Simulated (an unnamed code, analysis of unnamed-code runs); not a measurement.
**monolayer PPdS with V_P**

Question: what does V_P cost in monolayer PPdS, which spin state does it take, and where do its states lie against the vacuum level? Model: a cell of 48 host atoms with 1 P taken out, with vacuum above and below.

Program: the unnamed code. Level of theory: plane-wave PAW DFT, PBE; supercells relaxed in a periodic cell with vacuum, the primitive cell and the final single points with the Coulomb interaction cut along the normal. Results are calculated unless marked as measured.

## (1) Set-up

The cell holds 47 atoms: 15 P, 16 Pd and 16 S. Cell: a = 11.454 Å, b = 11.388 Å, c = 35.000 Å, α = 90.0°, β = 90.0°, γ = 90.0°. It derives from PPdS (PPdS monolayer (from Pbcn)), repeated 2×2×1. Vacuum lies along c. Nearest the centre at fractional (0.500, 0.500, 0.468): S22 at 2.13 Å, P15 at 2.24 Å, Pd40 at 2.31 Å, Pd6 at 2.31 Å, P2 at 3.23 Å, P26 at 3.23 Å, S33 at 3.34 Å, S44 at 3.40 Å.

As a file:

```xyz
47
Lattice="11.4536 0.0000 0.0000 0.0000 11.3879 0.0000 0.0000 0.0000 35.0000" Properties=species:S:1:pos:R:3
P     0.0021   -0.0019   16.3926
P     2.8655    4.2019   16.3926
P     5.3821   -0.0019   18.6074
P     2.5187    4.2019   18.6074
Pd    2.1706    0.6747   15.9846
Pd    5.0340    3.5253   15.9846
Pd    3.2135    0.6747   19.0154
Pd    0.3501    3.5253   19.0154
S     1.5152    2.8797   15.4046
S     4.3786    1.3204   15.4046
S     3.8690    2.8797   19.5954
S     1.0056    1.3204   19.5954
P     0.0021    5.6921   16.3926
P     2.8655    9.8959   16.3926
P     5.3821    5.6921   18.6074
P     2.5187    9.8959   18.6074
Pd    2.1706    6.3687   15.9846
Pd    5.0340    9.2193   15.9846
Pd    3.2135    6.3687   19.0154
Pd    0.3501    9.2193   19.0154
S     1.5152    8.5736   15.4046
S     4.3786    7.0143   15.4046
S     3.8690    8.5736   19.5954
S     1.0056    7.0143   19.5954
P     5.7289   -0.0019   16.3926
P     8.5923    4.2019   16.3926
P    11.1089   -0.0019   18.6074
P     8.2455    4.2019   18.6074
Pd    7.8974    0.6747   15.9846
Pd   10.7608    3.5253   15.9846
Pd    8.9403    0.6747   19.0154
Pd    6.0769    3.5253   19.0154
S     7.2420    2.8797   15.4046
S    10.1054    1.3204   15.4046
S     9.5958    2.8797   19.5954
S     6.7324    1.3204   19.5954
P     8.5923    9.8959   16.3926
P    11.1089    5.6921   18.6074
P     8.2455    9.8959   18.6074
Pd    7.8974    6.3687   15.9846
Pd   10.7608    9.2193   15.9846
Pd    8.9403    6.3687   19.0154
Pd    6.0769    9.2193   19.0154
S     7.2420    8.5736   15.4046
S    10.1054    7.0143   15.4046
S     9.5958    8.5736   19.5954
S     6.7324    7.0143   19.5954
```

The cell's shortest repeat is 11.4 Å.

## (2) The perfect sheet

One layer is cut from the bulk crystal and relaxed, atoms and in-plane cell, with the Coulomb interaction cut along the normal so that the layer doesn't feel its images.

Contents of cell/input.yaml:

```yaml
crystal:
  lattice:
    - [5.708055, 0.0, 0.0]
    - [0.0, 5.683744, 0.0]
    - [0.0, 0.0, 28.117183]
  atoms:
    - { symbol: P, position: [0.0, 0.0, 0.4610088] }
    - { symbol: P, position: [0.5, 0.7376341, 0.4610088] }
    - { symbol: P, position: [0.9401742, 0.0, 0.5389912] }
    - { symbol: P, position: [0.4401742, 0.7376341, 0.5389912] }
    - { symbol: Pd, position: [0.3784771, 0.1158675, 0.4462191] }
    - { symbol: Pd, position: [0.8784771, 0.6217666, 0.4462191] }
    - { symbol: Pd, position: [0.5616971, 0.1158675, 0.5537809] }
    - { symbol: Pd, position: [0.0616971, 0.6217666, 0.5537809] }
    - { symbol: S, position: [0.2655039, 0.5056704, 0.4267853] }
    - { symbol: S, position: [0.7655039, 0.2319637, 0.4267853] }
    - { symbol: S, position: [0.6746703, 0.5056704, 0.5732147] }
    - { symbol: S, position: [0.1746703, 0.2319637, 0.5732147] }
  periodic: [true, true, false]
basis:
  ecutwfc: 420
  xc_grid: 2
hamiltonian:
  xc: pbe
kpoints:
  mp_grid: { grid: [6, 6, 1] }
scf:
  occupations: { method: fermi_dirac, width: 0.02 }
  max_iter: 80
relax:
  f_tol: 0.005
  max_steps: 60
  cell: {}
output:
  forces: true
checkpoint:
  write: "../cell.run"
  compress: false
  write_wavefunctions: false
  write_every: 100000
```

Launch:

```bash
> dft run input.yaml --threads 4 --pin off --max-ram 15073MiB --backend cpu --events-out ev --progress --plain --runs-dir out
```

Numbers of over 12 decimals in the logs are rounded to 6 here.

Log:

```text
[... repeated set-up lines and file paths are left out, and long positions are rounded to six places ...]
Warning: crystal.periodic: the lattice vector that does not repeat stood 0.000° off the slab's normal, 28.117 Å along it as the deck builds it. [...]
crystal.periodic: the lattice vector that does not repeat stood 0.000° off the slab's normal, 28.117 Å along it as the deck builds it. [...]
Engine: dft, aarch64-unknown-linux-gnu
Pseudopotentials: kind: paw
Pseudopotential: P, paw, valence charge 5, recommended cutoff 420 eV (normal), P.paw
Pseudopotential: Pd, paw, valence charge 18, recommended cutoff 420 eV (normal), Pd.paw
Pseudopotential: S, paw, valence charge 6, recommended cutoff 420 eV (normal), S.paw
Functional definition: PBE
  parameter kappa = 0.804
  parameter beta = 0.066725
  exchange = pbe_x(kappa = kappa, mu = beta*pi^2/3)
  correlation = pbe_c(beta = beta)
Crystal: 12 atoms, lattice volume = 1039.295 Å³
Basis set: ecut = 420 eV, 20427 PW (Γ), exchange–correlation on 80×80×432 points (8 copies of the dense FFT grid, shifted against one another)
Bands: 70, of which v1, the nominal top of the filled ones, is band 58 counted from 1 (57 counted from 0)
Symmetry: 4 space group operations
Space group: P2/c (ITA 13), of the structure as read, at distance tolerance 1.0e-4 Å
k-points: 16 of 36
Non-local potential: P, projectors of the file, l = 0: 2, l = 1: 2, l = 2: 2
Non-local potential: Pd, projectors of the file, l = 0: 2, l = 1: 2, l = 2: 2, l = 3: 1
Non-local potential: S, projectors of the file, l = 0: 2, l = 1: 2, l = 2: 2
PAW form: soft (Blöchl's): semilocal exchange-correlation on the pseudo side does not see the compensation charge
PAW one-centre angular grid: P, 110 points (default); XC on 64 Gauss nodes
PAW one-centre angular grid: Pd, 590 points (default); XC on 64 Gauss nodes
PAW one-centre angular grid: S, 110 points (default); XC on 64 Gauss nodes
Initial density: superposition of atomic densities (neutral atoms: chi_scale 0, normalization atom), corrected by the library's trained network
Initial wavefunctions: pseudopotential atomic-orbital guess
Functional: x = pbe(κ = 0.804, μ = 0.219515), c = pbe(β = 0.066725)
SCF iter   1: F=—  HF=-34527.750947 eV  |F-HF|=—  |Δ(HF+E_count)|=         —  Δρ=1.73e-3  dr2=2.25e-2  ethr=1.77e-3  ⟨swp⟩=15.2  Hψ=8371  notcnv=0  defer=7
preconditioner: auto → Resta (q_TF=auto, 1.893 Å⁻¹)  ε∞=2.7  [insulator: Δε(μ)=1.269 eV  Ē_g=8.146 eV  σ=0.020 eV  W_gap=1.00  n_scr=122 (ndim 8)  ℏωp=10.6 eV  f_vac=0.762  D(μ)=0.00/eV (n_scr^D=0)  ε∞_Penn≈2.7  vacuum switching on, ρ_ref=4.8e-3 e/Å³]
[...]
basis re-selected at this cell: Δ(F+E_penalty+E_count) = -3.103e-4 eV, ΔP = -0.001 N/m vs the last step (what re-selecting the basis moved, of the pressure what is left beyond the Pulay correction that the steps carried, after the strain that the cell walked [...]
SCF converged after 6 iterations
Free energy (F): -34527.784867 eV
Harris-Foulkes:  -34527.784867 eV  (|F-HF|=6.92e-8)
Internal energy: -34527.784867 eV  (E = F + TS)
E sigma→0 (E₀):  -34527.784867 eV
Fermi energy:    -5.168270 eV
--- Per-component energies (eV) ---
  E_band       = -2923.894999
  E_kinetic    = 2766.655401
  E_local      = -239570.499275  (includes V_loc(G=0)·N_el)
  E_nonlocal   = 1110.494674
  E_hartree    = 117788.414792
  E_xc         = -1310.646860
  E_vxc        = -1441.316655  (∫ρ·V_xc dr)
  E_paw        = -19677.756082  (= ΣΔE_a)
  E_vpaw       = -1366.062056  (= ΣTr[D̂ρ^β])
  E_aug_tail   = 0.000837  (compensation charges beyond the density's cutoff)
  E_ewald      = 104365.551646
  E_smearing   = -0.000000  (= −TS)
  E_closure    = -0.000000  (closes the sum)
  Σ components = -34527.784867   (vs F -34527.784867, Δ=0.00e0)
--- Forces (eV/Å), atoms counted from 1 ---
  atom   1  P      0.00226787    -0.00031863     0.00030634
  atom   2  P      0.00226787     0.00031863     0.00030634
  atom   3  P     -0.00226787    -0.00031863    -0.00030634
  atom   4  P     -0.00226787     0.00031863    -0.00030634
  atom   5  Pd    -0.00165343     0.00119511    -0.00151704
  atom   6  Pd    -0.00165343    -0.00119511    -0.00151704
  atom   7  Pd     0.00165343     0.00119511     0.00151704
  atom   8  Pd     0.00165343    -0.00119511     0.00151704
  atom   9  S      0.00021739     0.00004004     0.00078035
  atom  10  S      0.00021739    -0.00004004     0.00078035
  atom  11  S     -0.00021739     0.00004004    -0.00078035
  atom  12  S     -0.00021739    -0.00004004    -0.00078035
  max |Σ_I F_I| component: 0.00e0 eV/Å
--- 2D stress c σ (N/m, compression-positive) ---
        0.012400       0.000000       0.000000
        0.000000       0.008985       0.000000
        0.000000       0.000000       0.000000
  P = ½ c Tr σ = 0.0107 N/m
--- Relaxed structure (5 steps of the walk, 5 accepted, 1 SCFs on fresh bases) ---
  F+E_penalty+E_count = -34527.78486680 eV   max|allowed force component| = 2.268e-3 eV/Å   (the final SCF, on the basis selected at the relaxed cell)
  cell:  # Å, volume = 1044.5799 Å³
    - [5.726796, 0.0, 0]
    - [0.0, 5.693952, 0.0]
    - [0, 0.0, 32.034364]
  atoms:
    - { symbol: P, position: [0.000369, -0.000332, 0.404291] }
    - { symbol: P, position: [0.500369, 0.737967, 0.404291] }
    - { symbol: P, position: [0.939805, -0.000332, 0.473428] }
    - { symbol: P, position: [0.439805, 0.737967, 0.473428] }
    - { symbol: Pd, position: [0.379034, 0.118501, 0.391553] }
    - { symbol: Pd, position: [0.879034, 0.619133, 0.391553] }
    - { symbol: Pd, position: [0.561140, 0.118501, 0.486166] }
    - { symbol: Pd, position: [0.061140, 0.619133, 0.486166] }
    - { symbol: S, position: [0.264579, 0.505744, 0.373448] }
    - { symbol: S, position: [0.764579, 0.231890, 0.373448] }
    - { symbol: S, position: [0.675595, 0.505744, 0.504271] }
    - { symbol: S, position: [0.175595, 0.231890, 0.504271] }
```

Run time: 90 s. Hardware: 4 threads of Arm Neoverse V1, shared host; peak memory 2.3 GiB; 5.8 min of CPU time.

The in-plane vectors went from 5.708 and 5.684 Å, as in the bulk, to 5.727 and 5.694 Å; the layer is 4.19 Å thick between its outer atoms.

## (3) Does the sheet stay flat and symmetric?

The defect-free supercell is relaxed from atoms displaced by 0.08 Å at random. A buckling or a charge-density wave of the sheet itself would otherwise be counted to the defect.

Contents of pristine.relax/input.yaml:

```yaml
crystal:
  lattice:
    - [11.45359232, 0.0, 0.0]
    - [0.0, 11.387904585, 0.0]
    - [0.0, 0.0, 16.0]
  atoms:
    - { symbol: P, position: [0.0001844081, -0.0001662064, 0.430789112] }
    - { symbol: P, position: [0.2501844081, 0.3689832564, 0.430789112] }
    - { symbol: P, position: [0.4699026919, -0.0001662064, 0.569210888] }
    - { symbol: P, position: [0.2199026919, 0.3689832564, 0.569210888] }
[... 38 atom lines left out ...]
    - { symbol: Pd, position: [0.7805701975, 0.5592506795, 0.594714933] }
    - { symbol: Pd, position: [0.5305701975, 0.8095663705, 0.594714933] }
    - { symbol: S, position: [0.6322893779, 0.7528720615, 0.3690359607] }
    - { symbol: S, position: [0.8822893779, 0.6159449885, 0.3690359607] }
    - { symbol: S, position: [0.8377977221, 0.7528720615, 0.6309640393] }
    - { symbol: S, position: [0.5877977221, 0.6159449885, 0.6309640393] }
basis:
  ecutwfc: 420
  xc_grid: 2
hamiltonian:
  xc: pbe
kpoints:
  mp_grid: { grid: [2, 2, 1] }
scf:
  occupations: { method: fermi_dirac, width: 0.01 }
  max_iter: 80
output:
  forces: true
relax:
  f_tol: 0.015
  max_steps: 100
  random_displacement: { amplitude: 0.08, seed: 2623 }
```

Log:

```text
[...]
Crystal: 48 atoms, lattice volume = 2086.919 Å³
Basis set: ecut = 420 eV, 40741 PW (Γ), exchange–correlation on 160×160×216 points (8 copies of the dense FFT grid, shifted against one another)
Bands: 280, of which v1, the nominal top of the filled ones, is band 232 counted from 1 (231 counted from 0)
Symmetry: 1 space group operations
k-points: 4
[...]
SCF iter   1: F=—  HF=-138109.350759 eV  |F-HF|=—  |Δ(HF+E_count)|=         —  Δρ=2.68e-3  dr2=1.34e-1  ethr=1.77e-3  ⟨swp⟩=8.2  Hψ=5620  notcnv=0  defer=55
[...]
SCF iter   8: F=-138109.326891 eV  HF=-138109.326894 eV  |F-HF|=2.24e-6  |Δ(HF+E_count)|=   2.82e-6  Δρ=1.08e-5  dr2=4.22e-6  ethr=1.21e-9  ⟨swp⟩=5.0  Hψ=3580  notcnv=0
SCF 1 converged in 8 iterations: F = -138109.326891 eV  dr2 = 4.22e-6
[...]
- { symbol: Pd, position: [0.438761, 0.809894, 0.405576] }
    - { symbol: Pd, position: [0.280063, 0.559473, 0.594979] }
    - { symbol: Pd, position: [0.030069, 0.809809, 0.595128] }
    - { symbol: S, position: [0.131491, 0.753226, 0.369349] }
    - { symbol: S, position: [0.381473, 0.616323, 0.369284] }
    - { symbol: S, position: [0.337339, 0.753012, 0.631270] }
    - { symbol: S, position: [0.087302, 0.616155, 0.631198] }
[...]
- { symbol: P, position: [0.499451, 0.500083, 0.430948] }
    - { symbol: P, position: [0.749453, 0.869345, 0.431166] }
    - { symbol: P, position: [0.969315, 0.500040, 0.569416] }
    - { symbol: P, position: [0.719347, 0.869299, 0.569626] }
    - { symbol: Pd, position: [0.688727, 0.559562, 0.405452] }
    - { symbol: Pd, position: [0.938732, 0.809866, 0.405608] }
    - { symbol: Pd, position: [0.780050, 0.559489, 0.595027] }
    - { symbol: Pd, position: [0.530083, 0.809809, 0.595145] }
    - { symbol: S, position: [0.631500, 0.753234, 0.369355] }
    - { symbol: S, position: [0.881463, 0.616314, 0.369290] }
    - { symbol: S, position: [0.837325, 0.753053, 0.631268] }
    - { symbol: S, position: [0.587293, 0.616140, 0.631229] }
[key lines of the parts left out:]
SCF converged after 8 iterations
Free energy (F): -138111.123146 eV
Fermi energy:    1.250351 eV
```

Elapsed: 2.8 min, on 4 threads; peak memory 9.2 GiB.

A first try of the k-points missed the dense mesh's energy by 27 meV an atom, so the mesh was refined. At a 2×2×1 Γ-centred mesh the symmetric supercell lies within 1 meV an atom of the primitive cell's dense mesh.

It returns to the energy of the symmetric cell, so the symmetric sheet is kept as the host.

## (4) Band edges against the vacuum level

With the interaction cut along the normal, the potential far from the sheet is the zero of energy, so band edges and defect states of different cells share one scale, as long as a cell has no dipole along the normal.

Contents of host/input.yaml:

```yaml
crystal:
  lattice:
    - [5.72679616, 0.0, 0.0]
    - [0.0, 5.6939522925, 0.0]
    - [0.0, 0.0, 35.0]
  atoms:
    - { symbol: P, position: [0.0003688161, -0.0003324128, 0.4683607369] }
    - { symbol: P, position: [0.5003688161, 0.7379665128, 0.4683607369] }
    - { symbol: P, position: [0.9398053839, -0.0003324128, 0.5316392631] }
    - { symbol: P, position: [0.4398053839, 0.7379665128, 0.5316392631] }
    - { symbol: Pd, position: [0.3790338051, 0.1185013589, 0.4567017449] }
    - { symbol: Pd, position: [0.8790338051, 0.6191327411, 0.4567017449] }
    - { symbol: Pd, position: [0.5611403949, 0.1185013589, 0.5432982551] }
    - { symbol: Pd, position: [0.0611403949, 0.6191327411, 0.5432982551] }
    - { symbol: S, position: [0.2645787559, 0.505744123, 0.4401307249] }
    - { symbol: S, position: [0.7645787559, 0.231889977, 0.4401307249] }
    - { symbol: S, position: [0.6755954441, 0.505744123, 0.5598692751] }
    - { symbol: S, position: [0.1755954441, 0.231889977, 0.5598692751] }
  periodic: [true, true, false]
basis:
  ecutwfc: 420
  xc_grid: 2
hamiltonian:
  xc: pbe
kpoints:
  mp_grid: { grid: [4, 4, 1] }
  band_path: { path: [VBM, CBM], npoints: 1 }
scf:
  occupations: { method: fixed }
  max_iter: 80
output:
  forces: true
  eigenvalues: true
  write_potential: true
  volumetric_format: npy
```

Log:

```text
[...]
Crystal: 12 atoms, lattice volume = 1141.284 Å³
Basis set: ecut = 420 eV, 22433 PW (Γ), exchange–correlation on 80×80×480 points (8 copies of the dense FFT grid, shifted against one another)
Bands: 70, of which v1, the nominal top of the filled ones, is band 58 counted from 1 (57 counted from 0)
Symmetry: 4 space group operations
[...]
k-points: 9 of 16
[...]
SCF iter   1: F=—  HF=-34527.774850 eV  |F-HF|=—  |Δ(HF+E_count)|=         —  Δρ=1.67e-3  dr2=2.51e-2  ethr=1.77e-3  ⟨swp⟩=7.7  Hψ=3309  notcnv=0  defer=84
[...]
SCF iter   8: F=-34527.780759 eV  HF=-34527.780759 eV  |F-HF|=1.76e-8  |Δ(HF+E_count)|=   1.91e-7  Δρ=7.08e-7  dr2=5.17e-9  ethr=8.62e-11  ⟨swp⟩=38.1  Hψ=8764  notcnv=0
SCF 1 converged in 8 iterations: F = -34527.780759 eV  dr2 = 5.17e-9
[...]
NSCF: frozen V_eff on 16 k-points
[...]
SCF converged after 8 iterations
Free energy (F): -34527.780759 eV
[...]
Internal energy: -34527.780759 eV  (E = F + TS)
E sigma→0 (E₀):  -34527.780759 eV
Fermi energy:    -5.812327 eV
[...]
--- Forces (eV/Å), atoms counted from 1 ---
  atom   1  P      0.00736426    -0.00564823     0.00466438
  atom   2  P      0.00736426     0.00564823     0.00466438
  atom   3  P     -0.00736426    -0.00564823    -0.00466438
  atom   4  P     -0.00736426     0.00564823    -0.00466438
  atom   5  Pd    -0.00056257     0.00065107    -0.00414499
  atom   6  Pd    -0.00056257    -0.00065107    -0.00414499
  atom   7  Pd     0.00056257     0.00065107     0.00414499
  atom   8  Pd     0.00056257    -0.00065107     0.00414499
  atom   9  S     -0.00745121    -0.00696282    -0.00515709
  atom  10  S     -0.00745121     0.00696282    -0.00515709
  atom  11  S      0.00745121    -0.00696282     0.00515709
  atom  12  S      0.00745121     0.00696282     0.00515709
  max |Σ_I F_I| component: 1.73e-18 eV/Å
--- Band table (eV; the first three rows and the last of 9) ---
[...]
[... further k-points left out ...]
  ° read free of the cell's end (the report's vacuum.weakly_bound_levels)
```

The job ended after 58 s (4 threads; peak memory 2.3 GiB; 3.8 min of CPU time).

The band edges were searched for over the zone, on the density of this mesh. The valence top lies 5.81 eV and the conduction bottom 4.58 eV below the vacuum level: a gap of 1.23 eV.

[end of part 1 of 3]

[Logs are printed without paths, hosts, clocks, repeated set-up lines and the standing remarks that a program may print on its own settings, such as how far it seeks lower states.]

[Hosts, paths, dates, database ids (printed as entryN), source tags and the programs' standing remarks are cut or masked in the printed files.]

[Maps of the electrostatic potential energy from the unnamed code leave out the sawtooth potential of an applied field or a dipole correction, so their vacuum need not be flat.]
